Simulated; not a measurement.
# Bands by layer and vacuum level of bilayer ScClO

Aim: the bands that angle-resolved photoemission would see on bilayer ScClO, and the vacuum level.

Calculated with an electronic-structure code; DFT, r2SCAN, plane-wave PAW, default files, scalar-relativistic.

Report form: the programs' logs are mostly left out.

## (1) The structure

Symmetry: P4/nmm, No. 129, tetragonal system. The conventional cell has a = 3.571 Å, b = 3.571 Å, c = 7.956 Å, α = 90.00°, β = 90.00°, γ = 90.00°. Sc has 4 O at 2.08 Å and 4 Cl at 2.94 Å nearest. Nearest to Cl lie 4 Sc at 2.94 Å. Nearest to O lie 4 Sc at 2.08 Å. Farther neighbours and most contacts between anions are not listed.

## (2) The crystal that the slab is cut from

The crystal itself, as given and without relaxation, is the reference for what the surface changes.

input.yaml

```yaml
crystal:
  lattice:
    - [3.57137, 0.0, 0.0]
    - [0.0, 3.57137, 0.0]
    - [0.0, 0.0, 7.95613]
  atoms:
    - { symbol: Sc, position: [0.5, 0.0, 0.865437] }
    - { symbol: Sc, position: [0.0, 0.5, 0.134563] }
    - { symbol: Cl, position: [0.5, 0.0, 0.323359] }
    - { symbol: Cl, position: [0.0, 0.5, 0.676641] }
    - { symbol: O, position: [0.0, 0.0, 0.0] }
    - { symbol: O, position: [0.5, 0.5, 0.0] }
kpoints:
  mp_grid: { grid: [8, 8, 4] }
scf:
  occupations: { method: fermi_dirac, width: 0.02 }
  n_extra_bands: 12
hamiltonian:
  xc: r2scan
  pseudopotentials: { kind: paw }
output:
  forces: true
  stress: true
  efg: { contact_densities: true }
  dos:
    projected: true
    de: 0.05
    e_range: [-30, 12]
    nscf_kmesh: { grid: [12, 12, 6] }
```

On the command line:

```sh
$ dft run input.yaml --threads 4 --pin off --max-ram 8192MiB --backend cpu --events-out ev --progress --plain --runs-dir out
```

The job ended after 12 s (4 threads of AMD EPYC 7B13 (Zen 3), shared host; peak memory 0.78 GiB; 39 s of CPU time).

This step gave:

* free energy: -7599.3062 eV
* Fermi energy: 7.396 eV
* symmetry operations: 16
* pressure: -2.665 GPa
* gap on the k-mesh: 4.434 eV
* zero of energy: valence-band maximum
* share of occupied states in no projected shell: 0.0032 of the occupied states in the window

The DOS has structure finer than the step of the table below, so its rows give means over 1 eV, whole bins alone (the curve runs from -27.8 to 7.31 eV). Peaks (eV: height): total -27.4: 51.3, -13.6: 13.8, -0.7: 14.0, 5.4: 14.2; Cl 3p -2.9: 3.15, -2.0: 4.72, -1.3: 6.37, -0.7: 9.25; O 2p -3.7: 3.52, -2.8: 5.80, -1.3: 4.13, -0.6: 3.87; Sc 3d -2.8: 1.93, 4.6: 9.12, 5.4: 12.9, 6.6: 8.73; Sc 4s -17.8: 0.328, -13.7: 0.381, -3.4: 0.268, 5.1: 0.347.

* holds the states left over by the projection beside any projected weight of its own. Table of DOS by E, zero at the valence-band maximum; means over each step; 7 of 9 lines; values in states/eV/cell:

```csv
E (eV),total,Cl 3p,O 2p,Sc 3d,Sc 4s,Sc 4p*,Cl 3s
-27,6.82,0.00499,0.0701,0.00631,0.00745,0,8.4e-4
-26,0,0,0,0,0,0,0
-25,0,0,0,0,0,0,0
-24,0,0,0,0,0,0,0
-23,0,0,0,0,0,0,0
-22,0,0,0,0,0,0,0
-21,0,0,0,0,0,0,0
-20,0,0,0,0,0,0,0
-19,0,0,0,0,0,0,0
-18,0.622,7.7e-4,0.00123,0.0163,0.119,0.0282,9.6e-4
-17,3.38,0.00222,0.00885,0.301,0.122,0.126,0.00153
-16,0,0,0,0,0,0,0
-15,0,0,0,0,0,0,0
-14,3.48,0.00830,0.00654,0.0870,0.119,0.00505,3.23
-13,0.524,0.00111,7.0e-4,0.0183,0.00239,3.3e-4,0.501
-12,0,0,0,0,0,0,0
-11,0,0,0,0,0,0,0
-10,0,0,0,0,0,0,0
-9,0,0,0,0,0,0,0
-8,0,0,0,0,0,0,0
-7,0,0,0,0,0,0,0
-6,0,0,0,0,0,0,0
-5,0,0,0,0,0,0,0
-4,3.01,0.320,2.00,0.520,0.0910,0.0453,0.0216
-3,5.11,1.47,2.67,0.734,0.141,0.0658,0.0187
-2,4.91,2.79,1.49,0.446,0.107,0.0476,0.0158
-1,8.94,5.55,2.65,0.598,0.0427,0.0702,0.0135
0,2.03,0.956,0.960,0.0892,0.00231,0.0212,0.00139
1,0,0,0,0,0,0,0
2,0,0,0,0,0,0,0
3,0,0,0,0,0,0,0
4,0.398,0.00279,0.00580,0.376,0.00118,0.00866,6.9e-4
5,7.66,0.204,0.183,6.90,0.138,0.123,0.0540
6,6.85,0.276,0.488,5.50,0.0903,0.258,0.0434
```

Maxima picked by a test of local sharpness, so broad peaks and shoulders can be missing; peaks within 0.45 eV of a curve's cut are left out. Valence peaks, by row:

```csv
photon energy (eV),binding energy (eV),height (% of the maximum within 13 eV),main shell,its share (%)
21.2,2.918,57.08,O 2p,51.06
21.2,1.968,57.71,Cl 3p,57.62
21.2,0.7178,100,Cl 3p,63.75
100,17.07,21.47,O 2s,83.19
100,13.67,15.86,Cl 3s,82.52
100,2.968,69.99,O 2p,59.84
100,2.018,60.69,O 2p,43.13
100,1.268,82.81,O 2p,44.86
100,0.7178,100,Cl 3p,47.56
1254,17.07,50.67,O 2s,87.33
1254,13.67,83.02,Cl 3s,94.12
1254,2.918,38.73,Cl 3p,67.27
1254,1.968,55.53,Cl 3p,83.68
1254,0.7678,100,Cl 3p,89.43
1487,17.07,54.31,O 2s,86.99
1487,13.67,95.92,Cl 3s,94.59
1487,2.918,38.37,Cl 3p,68.39
1487,1.968,55.64,Cl 3p,84.13
1487,0.7678,100,Cl 3p,90.08
8048,17.07,56.11,O 2s,81.95
8048,13.62,188,Cl 3s,97.37
8048,2.918,19.28,Cl 3p,60.52
8048,1.968,27.44,Cl 3p,75.85
8048,0.7678,44.56,Cl 3p,89.9
```

Recipe: projected DOS times atomic cross section and asymmetry factor (unpolarised light, 54.7° from the beam), occupied states only, Fermi edge at 300 K, a Lorentzian width of 0.2 eV growing by 0.08 eV per eV of binding energy, and a resolution of 0.3 eV. Curves are cut 10 eV under the photon energy, above any shell that the free atom's threshold puts out of reach, or at the lower edge of the window: 11.2 eV at 21.2 eV, 27.8 eV at 100 eV, 27.8 eV at 1253.6 eV, 27.8 eV at 1486.7 eV and 27.8 eV at 8047.8 eV. Matrix elements of the solid and inelastic losses aren't modelled, nor non-dipole terms, which matter above 3 keV.

How the area divides among the shells (%):

```csv
shell,21.2 eV,100 eV,1253.6 eV,1486.7 eV,8047.8 eV
Sc 4s,0.1,0.2,0.6,0.7,1.8
Sc 3p,0.0,17.5,43.4,42.9,28.4
Sc 3d,11.4,11.4,0.9,0.7,0.1
Cl 3s,0.0,6.0,18.8,20.6,45.5
Cl 3p,47.0,20.1,19.6,18.6,9.1
O 2s,0.0,10.6,13.6,13.7,14.6
O 2p,41.5,34.1,3.2,2.7,0.6
```

## (3) Relaxing the atoms

System of this step: ScClO. The cell holds 12 atoms: 4 Cl, 4 Sc and 4 O. Its edges and angles: a = 3.571 Å, b = 3.571 Å, c = 28.102 Å, α = 90.0°, β = 90.0°, γ = 90.0°. It derives from ScClO. How the cell was made: sheets cut from a layered crystal; 2 sheets. Regions: L1, 1 atom (1 Cl); L2, 1 atom (1 Sc); L3, 2 atoms (2 O); mid, 2 atoms (2 Cl); rest, 6 atoms (3 Sc, 2 O and 1 Cl). Vacuum lies along c.

Levels and vacuum steps follow bond lengths, so the atoms are relaxed first. A dispersion term is on, which sets the spacing of the sheets.

input.yaml

```yaml
crystal:
  lattice:
    - [3.57137, 0.0, 0.0]
    - [0.0, 3.57137, 0.0]
    - [0.0, 0.0, 28.1015024813]
  atoms:
    - { symbol: Cl, position: [0.5, 0.0, 0.733110356] }
    - { symbol: Sc, position: [0.0, 0.5, 0.679658213] }
    - { symbol: O, position: [0.0, 0.0, 0.64156058] }
    - { symbol: O, position: [0.5, 0.5, 0.64156058] }
    - { symbol: Sc, position: [0.5, 0.0, 0.603462948] }
    - { symbol: Cl, position: [0.0, 0.5, 0.550010805] }
    - { symbol: Cl, position: [0.5, 0.0, 0.449989195] }
    - { symbol: Sc, position: [0.0, 0.5, 0.396537052] }
    - { symbol: O, position: [0.0, 0.0, 0.35843942] }
    - { symbol: O, position: [0.5, 0.5, 0.35843942] }
    - { symbol: Sc, position: [0.5, 0.0, 0.320341787] }
    - { symbol: Cl, position: [0.0, 0.5, 0.266889644] }
kpoints:
  mp_grid: { grid: [6, 6, 1] }
scf:
  occupations: { method: fermi_dirac, width: 0.02 }
  n_extra_bands: 11
hamiltonian:
  xc: r2scan
  pseudopotentials: { kind: paw }
  dispersion: d3bj
output:
  forces: true
  write_potential: true
  volumetric_format: []
relax:
  f_tol: 0.03
  max_steps: 45
```

Wall time 29 s (4 threads); peak memory 1.8 GiB; 1.8 min of CPU time.

Relaxation path:

```csv
step,energy less that of the first step (eV),largest force component (eV/Å)
1,0.0000,0.5055
2,-0.0372,0.2684
3,-0.0576,0.0458
4,-0.0580,0.0088
```

Forces are held to the 16 operations that the run works with; a distortion that breaks them can't arise in this run.

The atoms that moved most (Å):

```csv
atom,dx,dy,dz,length
Cl12,0.000,0.000,0.235,0.235
Cl1,0.000,0.000,-0.235,0.235
Sc2,0.000,0.000,-0.221,0.221
Sc11,0.000,0.000,0.221,0.221
O9,0.000,0.000,0.192,0.192
O10,0.000,0.000,0.192,0.192
O3,0.000,0.000,-0.192,0.192
O4,0.000,0.000,-0.192,0.192
```

A gap read on the k-mesh alone can miss the band edges.

This step gave:

- free energy: -15199.7776 eV
- Fermi energy: 1.618 eV
- gap on the k-mesh: 4.527 eV
- ionisation potential, upper face: 8.149 eV
- upper vacuum level less the lowest empty level (Kohn–Sham affinity): 3.622 eV
- ionisation potential, lower face: 8.149 eV

The relaxation ends 4.8 meV an atom lower, with a largest force component of 0.0088 eV/Å.

[end of part 1 of 2]

[Logs are printed without paths, hosts, clocks, repeated set-up lines and the standing remarks that a program may print on its own settings, such as how far it seeks lower states.]

[Hosts, paths, dates, database ids (printed as entryN), source tags and the programs' standing remarks are cut or masked in the printed files.]

[Maps of the electrostatic potential energy from the program leave out the sawtooth potential of an applied field or a dipole correction, so their vacuum need not be flat; work functions include it.]
